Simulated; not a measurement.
# Which site? a vacancy of O in a frame of glassy nearly rigid 77ZrO2-23SiO2 (mol %) from 1800 K (90 atoms)

Aim: make a vacancy of O at several sites of a frame of glassy nearly rigid 77ZrO2-23SiO2 (mol %) from 1800 K (90 atoms), relax each, and compare their energies.

Program: an electronic-structure code. Level of theory: Kohn-Sham DFT, PBE, PAW (set soft_1), plane waves. Results are calculated unless marked as measured.

### 1. Starting point

The cell holds 90 atoms: 23 Zr, 7 Si and 60 O. Its edges and angles: a = 10.716 Å, b = 10.716 Å, c = 10.716 Å, α = 90.0°, β = 90.0°, γ = 90.0°. 90 atoms (23 Zr, 7 Si, 60 O) placed at random at 4.39 g/cm³, melted at 4000 K for 10 ps at fixed volume with the Morse and Coulomb pair potential with partial charges (Pedone, Malavasi, Menziani, Cormack and Segre, J. Phys. Chem. B 110, 11780 (2006)). Snapshot at the end of a hold of 10 ps at 1800 K and fixed volume.

What the set-up can't give: The network of bonds at the start is that of the classical potential that made the cell, and needn't be the one that DFT or experiment would give. Sampling is at Γ alone, for a cell whose shortest periodic width is 11 Å.

### 2. Single point at the start

The forces at the start show how far the geometry lies from a minimum of this functional.

input.yaml

```yaml
crystal:
  lattice:
    - [10.716, 0.0, 0.0]
    - [0.0, 10.716, 0.0]
    - [0.0, 0.0, 10.716]
  atoms:
    - { symbol: Zr, position: [0.1858, 0.81796, 0.3322] }
    - { symbol: Zr, position: [0.01229, 0.33872, 0.40934] }
    - { symbol: Zr, position: [0.25432, 0.6642, 0.64631] }
    - { symbol: Zr, position: [0.45949, 0.78465, 0.41998] }
    - { symbol: Zr, position: [0.12554, 0.10786, 0.22727] }
    - { symbol: Zr, position: [0.67132, 0.73114, 0.63706] }
    - { symbol: Zr, position: [0.45071, 0.73578, 0.85067] }
    - { symbol: Zr, position: [0.98048, 0.50038, 0.71602] }
    - { symbol: Zr, position: [0.96044, 0.87235, 0.75138] }
    - { symbol: Zr, position: [0.94662, 0.86967, 0.07435] }
    - { symbol: Zr, position: [0.66738, 0.98437, 0.86242] }
    - { symbol: Zr, position: [0.39845, 0.55251, 0.16414] }
    - { symbol: Zr, position: [0.45394, 0.98678, 0.11326] }
    - { symbol: Zr, position: [0.46058, 0.11748, 0.60805] }
    - { symbol: Zr, position: [0.84464, 0.17989, 0.66159] }
    - { symbol: Zr, position: [0.22602, 0.99638, 0.82261] }
    - { symbol: Zr, position: [0.86972, 0.73258, 0.3926] }
    - { symbol: Zr, position: [0.51466, 0.24516, 0.84664] }
    - { symbol: Zr, position: [0.08019, 0.56914, 0.13907] }
    - { symbol: Zr, position: [0.66261, 0.74061, 0.08243] }
    - { symbol: Zr, position: [0.99356, 0.24351, 0.95015] }
    - { symbol: Zr, position: [0.82023, 0.47927, 0.13452] }
    - { symbol: Zr, position: [0.71886, 0.9732, 0.37032] }
    - { symbol: Si, position: [0.43335, 0.38833, 0.53891] }
    - { symbol: Si, position: [0.2622, 0.47796, 0.88794] }
    - { symbol: Si, position: [0.13883, 0.05897, 0.55242] }
    - { symbol: Si, position: [0.69715, 0.52693, 0.85695] }
    - { symbol: Si, position: [0.70737, 0.42637, 0.43146] }
    - { symbol: Si, position: [0.36315, 0.25898, 0.30652] }
    - { symbol: Si, position: [0.84052, 0.16551, 0.17542] }
    - { symbol: O, position: [0.78242, 0.81491, 0.7563] }
    - { symbol: O, position: [0.03528, 0.17961, 0.56054] }
    - { symbol: O, position: [0.06252, 0.46494, 0.54869] }
    - { symbol: O, position: [0.8177, 0.28614, 0.0789] }
    - { symbol: O, position: [0.6483, 0.14086, 0.69626] }
    - { symbol: O, position: [0.91426, 0.31923, 0.77919] }
    - { symbol: O, position: [0.3551, 0.89837, 0.27926] }
    - { symbol: O, position: [0.56001, 0.86682, 0.97224] }
    - { symbol: O, position: [0.48198, 0.6927, 0.59284] }
    - { symbol: O, position: [0.96382, 0.48744, 0.29245] }
    - { symbol: O, position: [0.43958, 0.31014, 0.67] }
    - { symbol: O, position: [0.38314, 0.13347, 0.23382] }
    - { symbol: O, position: [0.68762, 0.79804, 0.45395] }
    - { symbol: O, position: [0.43452, 0.243, 0.45343] }
    - { symbol: O, position: [0.0501, 0.89852, 0.91328] }
    - { symbol: O, position: [0.95024, 0.67078, 0.05755] }
    - { symbol: O, position: [0.28593, 0.82122, 0.7808] }
    - { symbol: O, position: [0.86439, 0.90944, 0.2659] }
    - { symbol: O, position: [0.07969, 0.66058, 0.7298] }
    - { symbol: O, position: [0.54896, 0.8692, 0.72485] }
    - { symbol: O, position: [0.47726, 0.66188, 0.0347] }
    - { symbol: O, position: [0.13138, 0.44449, 0.83244] }
    - { symbol: O, position: [0.70876, 0.55167, 0.99217] }
    - { symbol: O, position: [0.91255, 0.07895, 0.07828] }
    - { symbol: O, position: [0.24364, 0.50844, 0.02617] }
    - { symbol: O, position: [0.86296, 0.03282, 0.80272] }
    - { symbol: O, position: [0.56929, 0.10552, 0.98003] }
    - { symbol: O, position: [0.60649, 0.87202, 0.21392] }
    - { symbol: O, position: [0.32932, 0.49139, 0.56994] }
    - { symbol: O, position: [0.76166, 0.5744, 0.46274] }
    - { symbol: O, position: [0.39691, 0.3903, 0.88266] }
    - { symbol: O, position: [0.81252, 0.54696, 0.74154] }
    - { symbol: O, position: [0.02976, 0.73108, 0.30156] }
    - { symbol: O, position: [0.14573, 0.21457, 0.08126] }
    - { symbol: O, position: [0.39208, 0.3928, 0.27197] }
    - { symbol: O, position: [0.11092, 0.92632, 0.17973] }
    - { symbol: O, position: [0.19084, 0.27368, 0.3229] }
    - { symbol: O, position: [0.23228, 0.64781, 0.22624] }
    - { symbol: O, position: [0.81809, 0.05658, 0.49263] }
    - { symbol: O, position: [0.49384, 0.63396, 0.30984] }
    - { symbol: O, position: [0.27346, 0.75266, 0.4856] }
    - { symbol: O, position: [0.13418, 0.00169, 0.40549] }
    - { symbol: O, position: [0.33842, 0.5935, 0.82317] }
    - { symbol: O, position: [0.82423, 0.34139, 0.51763] }
    - { symbol: O, position: [0.6968, 0.1313, 0.25067] }
    - { symbol: O, position: [0.78426, 0.87097, 0.99092] }
    - { symbol: O, position: [0.95451, 0.20346, 0.27164] }
    - { symbol: O, position: [0.75447, 0.64705, 0.21136] }
    - { symbol: O, position: [0.65802, 0.37787, 0.84186] }
    - { symbol: O, position: [0.72506, 0.39651, 0.29793] }
    - { symbol: O, position: [0.10015, 0.9717, 0.65501] }
    - { symbol: O, position: [0.90525, 0.80498, 0.55143] }
    - { symbol: O, position: [0.57183, 0.40988, 0.51002] }
    - { symbol: O, position: [0.53669, 0.9892, 0.47753] }
    - { symbol: O, position: [0.30184, 0.96828, 0.00542] }
    - { symbol: O, position: [0.98409, 0.43981, 0.05201] }
    - { symbol: O, position: [0.28109, 0.07755, 0.55894] }
    - { symbol: O, position: [0.59916, 0.6217, 0.81127] }
    - { symbol: O, position: [0.39924, 0.10625, 0.78965] }
    - { symbol: O, position: [0.12908, 0.1523, 0.83241] }
kpoints:
  mp_grid: { grid: [1, 1, 1] }
hamiltonian:
  xc: pbe
  pseudopotentials: { kind: paw, paw: { folder: soft_1 } }
scf:
  occupations: { method: fermi_dirac, width: 0.155 }
output:
  forces: true
```

On the command line:

```console
$ dft run input.yaml --threads 4 --pin off --max-ram 8192MiB --backend cpu --events-out ev --progress --plain --runs-dir out
```

Numbers of over 12 decimals in the logs are rounded to 6 here.

The log of the run:

```text
band count auto-derived: 430 (N_el = 664.0; filled up to band 332; 422 by the electrons, moments and atoms)
[...]
Pseudopotentials: kind: paw
Pseudopotential: Zr, paw, valence charge 12, recommended cutoff 420 eV (normal), soft_1/Zr.paw
Pseudopotential: Si, paw, valence charge 4, recommended cutoff 420 eV (normal), soft_1/Si.paw
Pseudopotential: O, paw, valence charge 6, recommended cutoff 420 eV (normal), soft_1/O.paw
[... 5 lines on functional and potentials left out ...]
Crystal: 90 atoms, lattice volume = 1230.547 Å³
Basis set: ecut = 420 eV, 23871 PW (Γ), exchange–correlation on 144×144×144 points (8 copies of the dense FFT grid, shifted against one another)
Bands: 430, of which v1, the nominal top of the filled ones, is band 332 counted from 1 (331 counted from 0)
Symmetry: 1 space group operations
Space group: P1 (ITA 1), of the structure as read, at distance tolerance 1.1e-4 Å
k-points: 1
[... 7 lines on functional and potentials left out ...]
Initial density: superposition of atomic densities (chi_scale 0.1, normalization cell, long waves 3 % of neutral atoms (reshape's long-wave potential 1.03 eV rms, cloud 2.41 Å wide))
Initial wavefunctions: pseudopotential atomic-orbital guess
[...]
SCF iter   1: F=—  HF=-134868.284296 eV  |F-HF|=—  |Δ(HF+E_count)|=         —  Δρ=7.31e-2  dr2=1.86e2  ethr=3.10e-3  ⟨swp⟩=6.0  Hψ=1615  notcnv=0
preconditioner: auto → LDOS  [metal: Δε(μ)=0.058 eV  Ē_g=10.723 eV  σ=0.155 eV  W_gap=0.09  n_scr=304 (ndim 8)  ℏωp=23.2 eV  f_vac=0.025  D(μ)=16.22/eV (n_scr^D=80)  β→1.0]
[...]
SCF iter  15: F=—  HF=-134840.278892 eV  |F-HF|=—  |Δ(HF+E_count)|=   2.14e-7  Δρ=2.82e-6  dr2=1.16e-7  ethr=7.00e-11  ⟨swp⟩=2.0  Hψ=655  notcnv=0  defer=10
SCF iter  16: F=-134840.278892 eV  HF=-134840.278892 eV  |F-HF|=1.81e-8  |Δ(HF+E_count)|=   5.40e-8  Δρ=1.97e-6  dr2=4.64e-8  ethr=1.51e-11  ⟨swp⟩=4.0  Hψ=1273  notcnv=0
SCF 1 converged in 16 iterations: F = -134840.278892 eV  dr2 = 4.64e-8
[...]
SCF converged after 16 iterations
Free energy (F): -134840.278892 eV
Harris-Foulkes:  -134840.278892 eV  (|F-HF|=1.81e-8)
Internal energy: -134840.275207 eV  (E = F + TS)
E sigma→0 (E₀):  -134840.277050 eV
Entropy (-TS):   -0.003685 eV (-0.041 meV/atom)
Fermi energy:    8.763953 eV
--- Per-component energies (eV) ---
[...]
Σ components = -134840.278892   (vs F -134840.278892, Δ=0.00e0)
--- Forces (eV/Å), atoms counted from 1 ---
  atom   1  Zr    -0.40136968     2.13813056    -2.18564504
  atom   2  Zr     0.00049437     1.28834983     2.02885429
  atom   3  Zr     0.25669279    -1.95588268     0.75075215
  atom   4  Zr     2.85874518     0.76547291    -0.79788781
[...]
atom  90  O     -1.54641886     0.09386850     1.22164956
  max |Σ_I F_I| component: 6.81e-5 eV/Å
```

It took 17 s on 4 threads of Intel Xeon Platinum 8375C at 2.90GHz (Ice Lake), shared host; peak memory 1.9 GiB; 57 s of CPU time.

The r.m.s. force at the start is 1.9 eV/Å.

### 3. Relaxation

The atoms are relaxed in the fixed cell, aiming at the force tolerance of the input.

input.yaml

```yaml
crystal:
  lattice:
    - [10.716, 0.0, 0.0]
    - [0.0, 10.716, 0.0]
    - [0.0, 0.0, 10.716]
  atoms:
    [... the 90 atom lines of step 2 ...]
kpoints:
  mp_grid: { grid: [1, 1, 1] }
hamiltonian:
  xc: pbe
  pseudopotentials: { kind: paw, paw: { folder: soft_1 } }
scf:
  occupations: { method: fermi_dirac, width: 0.155 }
output:
  forces: true
relax:
  f_tol: 0.05
  max_steps: 120
```

The log of the run:

```text
[...]
Crystal: 90 atoms, lattice volume = 1230.547 Å³
Basis set: ecut = 420 eV, 23871 PW (Γ), exchange–correlation on 144×144×144 points (8 copies of the dense FFT grid, shifted against one another)
Bands: 430, of which v1, the nominal top of the filled ones, is band 332 counted from 1 (331 counted from 0)
Symmetry: 1 space group operations
[...]
k-points: 1
[...]
SCF iter   1: F=—  HF=-134868.284296 eV  |F-HF|=—  |Δ(HF+E_count)|=         —  Δρ=7.31e-2  dr2=1.86e2  ethr=3.10e-3  ⟨swp⟩=6.0  Hψ=1615  notcnv=0
[...]
SCF iter  11: F=-134840.278880 eV  HF=-134840.278858 eV  |F-HF|=2.26e-5  |Δ(HF+E_count)|=   7.72e-5  Δρ=4.44e-5  dr2=3.05e-5  ethr=9.41e-9  ⟨swp⟩=2.0  Hψ=1424  notcnv=0
SCF 1 converged in 11 iterations: F = -134840.278880 eV  dr2 = 3.05e-5
[...]
relax step   1: F+E_penalty+E_count = -134840.27888037 eV  Δ(F+E_penalty+E_count) = +0.000e0 eV  max|allowed force component| = 7.844e0 eV/Å  Δτ_max = 0.0000 Å  (11 SCF iters, dr2 threshold 6.25e-5 eV, accepted)
[...]
relax step   2: F+E_penalty+E_count = -134851.04852903 eV  Δ(F+E_penalty+E_count) = -1.077e1 eV  max|allowed force component| = 4.631e0 eV/Å  Δτ_max = 0.1949 Å  (8 SCF iters, dr2 threshold 1.00e-4 eV, accepted)
[...]
relax step   3: F+E_penalty+E_count = -134855.01233882 eV  Δ(F+E_penalty+E_count) = -3.964e0 eV  max|allowed force component| = 2.304e0 eV/Å  Δτ_max = 0.2000 Å  (8 SCF iters, dr2 threshold 1.00e-4 eV, accepted)
relax step   4: F+E_penalty+E_count = -134857.02799219 eV  Δ(F+E_penalty+E_count) = -2.016e0 eV  max|allowed force component| = 5.350e-1 eV/Å  Δτ_max = 0.1975 Å  (8 SCF iters, dr2 threshold 1.00e-4 eV, accepted)
relax step   5: F+E_penalty+E_count = -134857.57003178 eV  Δ(F+E_penalty+E_count) = -5.420e-1 eV  max|allowed force component| = 3.809e-1 eV/Å  Δτ_max = 0.2000 Å  (8 SCF iters, dr2 threshold 1.79e-5 eV, accepted)
relax step   6: F+E_penalty+E_count = -134857.81867785 eV  Δ(F+E_penalty+E_count) = -2.486e-1 eV  max|allowed force component| = 3.461e-1 eV/Å  Δτ_max = 0.2000 Å  (8 SCF iters, dr2 threshold 9.07e-6 eV, accepted)
relax step   7: F+E_penalty+E_count = -134857.96477714 eV  Δ(F+E_penalty+E_count) = -1.461e-1 eV  max|allowed force component| = 2.481e-1 eV/Å  Δτ_max = 0.2000 Å  (6 SCF iters, dr2 threshold 6.07e-5 eV, accepted)
relax step   8: F+E_penalty+E_count = -134858.07330766 eV  Δ(F+E_penalty+E_count) = -1.085e-1 eV  max|allowed force component| = 2.557e-1 eV/Å  Δτ_max = 0.1904 Å  (7 SCF iters, dr2 threshold 3.16e-5 eV, accepted)
relax step   9: F+E_penalty+E_count = -134858.22301141 eV  Δ(F+E_penalty+E_count) = -1.497e-1 eV  max|allowed force component| = 2.106e-1 eV/Å  Δτ_max = 0.2000 Å  (7 SCF iters, dr2 threshold 3.36e-5 eV, accepted)
relax step  10: F+E_penalty+E_count = -134858.28209056 eV  Δ(F+E_penalty+E_count) = -5.908e-2 eV  max|allowed force component| = 3.344e-1 eV/Å  Δτ_max = 0.1953 Å  (7 SCF iters, dr2 threshold 3.01e-5 eV, accepted)
relax step  11: F+E_penalty+E_count = -134858.32136709 eV  Δ(F+E_penalty+E_count) = -3.928e-2 eV  max|allowed force component| = 1.487e-1 eV/Å  Δτ_max = 0.1402 Å  (6 SCF iters, dr2 threshold 7.59e-5 eV, accepted)
relax step  12: F+E_penalty+E_count = -134858.33135885 eV  Δ(F+E_penalty+E_count) = -9.992e-3 eV  max|allowed force component| = 9.409e-2 eV/Å  Δτ_max = 0.0586 Å  (6 SCF iters, dr2 threshold 4.37e-6 eV, accepted)
[...]
relax step  13: F+E_penalty+E_count = -134858.33369788 eV  Δ(F+E_penalty+E_count) = -2.339e-3 eV  max|allowed force component| = 3.402e-2 eV/Å  Δτ_max = 0.0194 Å  (8 SCF iters, accepted)
SCF converged after 8 iterations
Free energy (F): -134858.333698 eV
[...]
Internal energy: -134858.333536 eV  (E = F + TS)
E sigma→0 (E₀):  -134858.333617 eV
Entropy (-TS):   -0.000162 eV (-0.002 meV/atom)
Fermi energy:    8.645529 eV
[...]
--- Forces (eV/Å), atoms counted from 1 ---
  atom   1  Zr    -0.00079591    -0.00692000    -0.00898000
  atom   2  Zr     0.00015465    -0.00903833    -0.02790797
  atom   3  Zr     0.00557775     0.00753664    -0.00093424
  atom   4  Zr     0.00240281    -0.00763946    -0.01507350
  atom   5  Zr     0.03401829    -0.01028927    -0.01611328
  atom   6  Zr    -0.00211031     0.00332810     0.00120999
  atom   7  Zr    -0.00393216     0.00725983     0.00931383
  atom   8  Zr     0.00116233    -0.01060947     0.01147241
  atom   9  Zr    -0.00796449     0.00389171     0.00475026
  atom  10  Zr     0.00123775    -0.00342300     0.00159403
  atom  11  Zr    -0.00141473     0.00351481     0.01134694
  atom  12  Zr    -0.01447727    -0.01303856    -0.00480649
  atom  13  Zr     0.00476113     0.00282753     0.00034444
  atom  14  Zr     0.01280309    -0.00077158     0.00740487
[...]
atom  89  O     -0.00005238    -0.00413866     0.00134088
  atom  90  O      0.00894560    -0.00754070    -0.00623399
  max |Σ_I F_I| component: 2.34e-5 eV/Å
--- Relaxed structure (13 steps of the walk, 13 accepted, 0 SCFs on fresh bases) ---
  F+E_penalty+E_count = -134858.33369788 eV   max|allowed force component| = 3.402e-2 eV/Å
  atoms:
    - { symbol: Zr, position: [0.181743, 0.827424, 0.319389] }
    - { symbol: Zr, position: [-0.00595272, 0.335264, 0.420419] }
    - { symbol: Zr, position: [0.297411, 0.660750, 0.627707] }
    - { symbol: Zr, position: [0.471796, 0.801186, 0.404142] }
[...]
- { symbol: O, position: [0.125004, 0.142014, 0.862479] }
```

Run time: 91 s. Hardware: 4 threads; peak memory 1.9 GiB; 5.6 min of CPU time.

The relaxation converged after 13 steps, 18.1 eV below its start, with a largest force component of 0.034 eV/Å.

[end of part 1 of 4]

[Logs are printed without paths, hosts, clocks, repeated set-up lines and the standing remarks that a program may print on its own settings, such as how far it seeks lower states.]

[Hosts, paths, dates, database ids (printed as entryN), source tags and the programs' standing remarks are cut or masked in the printed files.]
